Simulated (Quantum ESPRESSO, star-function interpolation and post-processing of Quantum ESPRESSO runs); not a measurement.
# The Fermi level below the conduction band edge in n-type silicon at 10¹⁹ electrons per cm³ and 300 K

The distance of the Fermi level from the conduction band edge enters the barrier at a contact, the built-in voltage of a junction and the thermopower. In heavily doped silicon it also decides whether Boltzmann statistics may still be used. We ask how well the curvature masses at the band minimum, with the number of equivalent valleys, fix this distance.

## From masses to a carrier density

We measure energy from the band edge and take each valley as a parabolic ellipsoid,

$$E=\frac{\hbar^2}{2}\left(\frac{k_1^2}{m_1}+\frac{k_2^2}{m_2}+\frac{k_3^2}{m_3}\right).$$

The scaling $k_i=\sqrt{m_i/m_d}\,q_i$ turns the ellipsoid into a sphere, $E=\hbar^2q^2/2m_d$. It preserves volume in $k$ space if $m_d=(m_1m_2m_3)^{1/3}$. Counting both spins, one valley has the density of states

$$D(E)=\frac{1}{2\pi^2}\left(\frac{2m_d}{\hbar^2}\right)^{3/2}\sqrt{E}.$$

Integrating $D(E)$ times the Fermi function over $g$ valleys gives

$$n=N_c\,F_{1/2}(\eta),\qquad N_c=2g\left(\frac{2\pi m_dk_BT}{h^2}\right)^{3/2},$$

$$F_{1/2}(\eta)=\frac{2}{\sqrt\pi}\int_0^\infty\frac{\sqrt x\,dx}{1+e^{x-\eta}}.$$

Here $\eta$ is the height of the Fermi level above the band edge in units of $k_BT$; it is negative in the gap.

For $\eta$ well below zero, $F_{1/2}\approx e^\eta$ and $\eta=\ln u$, with $u=n/N_c$. The next terms follow from

$$F_{1/2}=e^\eta-\frac{e^{2\eta}}{\sqrt8}+\frac{e^{3\eta}}{3\sqrt3}-\dots$$

Inverting this series gives the Joyce–Dixon form

$$\eta=\ln u+\frac{u}{\sqrt8}-\left(\frac{\sqrt3}{9}-\frac{3}{16}\right)u^2+\dots$$

## The valleys of silicon

In the diamond structure the conduction minima lie on the lines from Γ to X, inside the zone. All six are therefore whole ellipsoids, each with one heavy longitudinal and two light transverse directions.

| quantity | symbol | value | unit | origin |
| --- | --- | --- | --- | --- |
| temperature | $T$ | 300 | K | chosen condition |
| electron density | $n$ | 1.00×10¹⁹ | cm⁻³ | chosen condition |
| longitudinal mass of the conduction valley at the point 0.84 of the way from Γ to X | $m_l$ | 0.941 | m₀ | computed [1] |
| transverse mass (twofold) of the conduction valley at the point 0.84 of the way from Γ to X | $m_t$ | 0.189 | m₀ | computed [1] |
| number of equivalent valleys in the zone | $g$ | 6 | – | computed [1] |
| non-parabolicity α of E(1 + αE) = ħ²k²/2m, from the computed band at two small steps from the extremum, mean over the light directions | $\alpha$ | 0.61 | 1/eV | computed [1] |
| distance from the conduction edge to the next valleys, 4 at the L point (context) | $\Delta E_{next}$ | 0.997 | eV | computed [1] |
| fundamental gap, indirect, from the Γ point to the point 0.84 of the way from Γ to X (context) | $E_g$ | 0.466 | eV | computed [1] |
| measured gap of the crystal, as context (indirect optical gap from Tauc plot of Kubelka-Munk function) | $E_g^{exp}$ | 1.12 | eV | measured [2] |

[1] Computed: Quantum ESPRESSO 7.5, DFT PBEsol, scalar-relativistic, plane waves, GBRV ultrasoft pseudopotentials.

[2] Measured: "Enhanced near-infrared absorber: two-step fabricated structured black silicon and its device application" (2018, PubMed Central 6179974); 300 K; absorptance spectroscopy with Tauc analysis; unstructured n-type silicon wafer, reference for black silicon; Extrapolated Tauc tangent of Kubelka-Munk function at room temperature; phonon-assisted absorption edge, not corrected for phonon or exciton energies; reference sample fo; not quite like for like: effective_parameter.

Constants: $k_B$ = 8.6173×10⁻⁵ eV/K; $h$ = 6.6261×10⁻³⁴ J s; $k_B$ = 1.3806×10⁻²³ J/K; $m_0$ = 9.1094×10⁻³¹ kg; $\hbar$ = 1.0546×10⁻³⁴ J s.

The gap does not enter the calculation. The computed value is less than half the measured one, as is usual for a semilocal functional, but either is many times $k_BT$, so holes are negligible. The L valleys are also too high to hold a noticeable share of the electrons.

## The parabolic estimate

The thermal energy is

$$k_BT=8.6173\times10^{-5}\times300=0.02585\ \text{eV}.$$

The density-of-states mass of one valley is

$$m_d=(0.941\times0.189^2)^{1/3}\,m_0=0.323\,m_0.$$

For a single valley with the free-electron mass, the effective density of states is

$$N_0=2\left(\frac{2\pi m_0k_BT}{h^2}\right)^{3/2}
=2\left(\frac{2.371\times10^{-50}}{(6.6261\times10^{-34})^2}\right)^{3/2}\times10^{-6}
=2.509\times10^{19}\ \text{cm}^{-3}.$$

The bracket has the unit m⁻², its power 3/2 gives m⁻³, and the factor $10^{-6}$ converts to cm⁻³. With the silicon mass and six valleys,

$$N_c=6\times0.323^{3/2}\times2.509\times10^{19}=2.76\times10^{19}\ \text{cm}^{-3},$$

$$u=\frac{1.00\times10^{19}}{2.76\times10^{19}}=0.3623.$$

Boltzmann statistics would give $\eta_B=\ln0.3623=-1.015$. The series gives

$$\eta=-1.015+0.1281-6.498\times10^{-4}=-0.8878.$$

The linear term matters: without it the level would lie about 3 meV too deep. The quadratic term is already negligible. The distance below the edge is

$$\delta=-\eta k_BT=0.8878\times25.85\ \text{meV}=22.95\ \text{meV}.$$

## Correction for a non-parabolic band

Kane's dispersion, $E(1+\alpha E)=\hbar^2k^2/2m$, multiplies the density of states by $\sqrt{1+\alpha E}\,(1+2\alpha E)\approx1+\tfrac52\alpha E$. In the Boltzmann limit the mean energy is $\tfrac32k_BT$, so that

$$N'=N_c\left(1+\tfrac{15}{4}\alpha k_BT\right)
=2.76\times10^{19}\,(1+3.75\times0.61\times0.02585)
=2.92\times10^{19}\ \text{cm}^{-3}.$$

The reduced density becomes $u'=(1.00\times10^{19})/(2.92\times10^{19})=0.3425$. The first two terms of the series sum to $-0.9505$ and the third subtracts $5.806\times10^{-4}$, hence

$$\eta'=-0.9511,\qquad \delta'=0.9511\times25.85\ \text{meV}=24.59\ \text{meV}.$$

More states near the edge hold the same electrons at a lower Fermi level, so the correction has the expected sign. It applies to all directions a value of $\alpha$ taken from the light ones. This is an approximation, since the band along Γ–X is not symmetric about its minimum.

## Comparison with the full bands

| quantity | by hand | reference | unit | hand value less reference |
| --- | --- | --- | --- | --- |
| Fermi level from the edge, parabolic valleys | 22.95 | 24 (a) | meV | −1.1 |
| Fermi level from the edge, first-order non-parabolic | 24.59 | 24 (a) | meV | +0.59 |

(a) Full calculation: star-function interpolation and post-processing of Quantum ESPRESSO runs, DFT PBEsol, scalar-relativistic, plane waves, GBRV ultrasoft pseudopotentials.

The reference finds the chemical potential at the same density from the full computed bands, interpolated from an 18 × 18 × 18 mesh onto 108 × 108 × 108 points. It is good to about 1 meV. Both estimates agree with it on that scale, and the comparison cannot establish that the non-parabolic one is better.

The reference uses the same density functional and the same rigid bands. The agreement therefore supports the description by six ellipsoids, but does not test the masses against those of real silicon.

## Where the model stops

The calculation places the Fermi level a little less than one $k_BT$ below the edge of an undisturbed conduction band. In a real crystal, heavy doping also gives the edge a tail and narrows the gap. Both effects are left out of the estimate and of the reference. The result is then a relation between mobile electron density and Fermi level in rigid bands, not a prediction of the level's absolute position in a doped wafer. If $n$ is replaced by the donor concentration, incomplete ionisation is a further source of error.

## Which input limits the accuracy

Differentiating the series, without its negligible last term, gives

$$\frac{d\delta}{d\ln N_c}=k_BT\left(1+\frac{u}{\sqrt8}\right)\approx29\ \text{meV}.$$

At a fixed density and temperature the transverse mass is the limiting input, because $N_c\propto m_t\,m_l^{1/2}$. An error of 3% in $m_t$ moves the level by about 0.9 meV; the same relative error in $m_l$ moves it by half as much. A few per cent is a reasonable doubt for these masses. The large error of the indirect gap does not carry over to them in proportion, since the transverse curvature depends mainly on the separation from the valence bands at the same $k$, which is about 3 eV in the computed bands.

For an actual specimen the electron density becomes the weaker input. It enters with the same derivative and opposite sign, so a 10% error in $n$ shifts the level by about 3 meV, more than the difference between the parabolic and non-parabolic estimates.

Wall times in the study that this comes from, which may hold more runs than are used here (Quantum ESPRESSO's pw.x, PBEsol, Si, 2 atoms, cutoff 40 Ry), all on 4 MPI ranks of Arm Neoverse V1, shared host:

| run | k-mesh | dense mesh | wall time |
| --- | --- | --- | --- |
| cell relaxation | 10×10×10 | – | 6.7 s |
| SCF | 10×10×10 | – | 2.6 s |
| states at fixed density | 18×18×18 | 18×18×18 | 8.3 s |
| bands at fixed density | – | – | 7.5 s |

Each time is that of one step. Some steps read the files of earlier runs, which need not all be listed here.
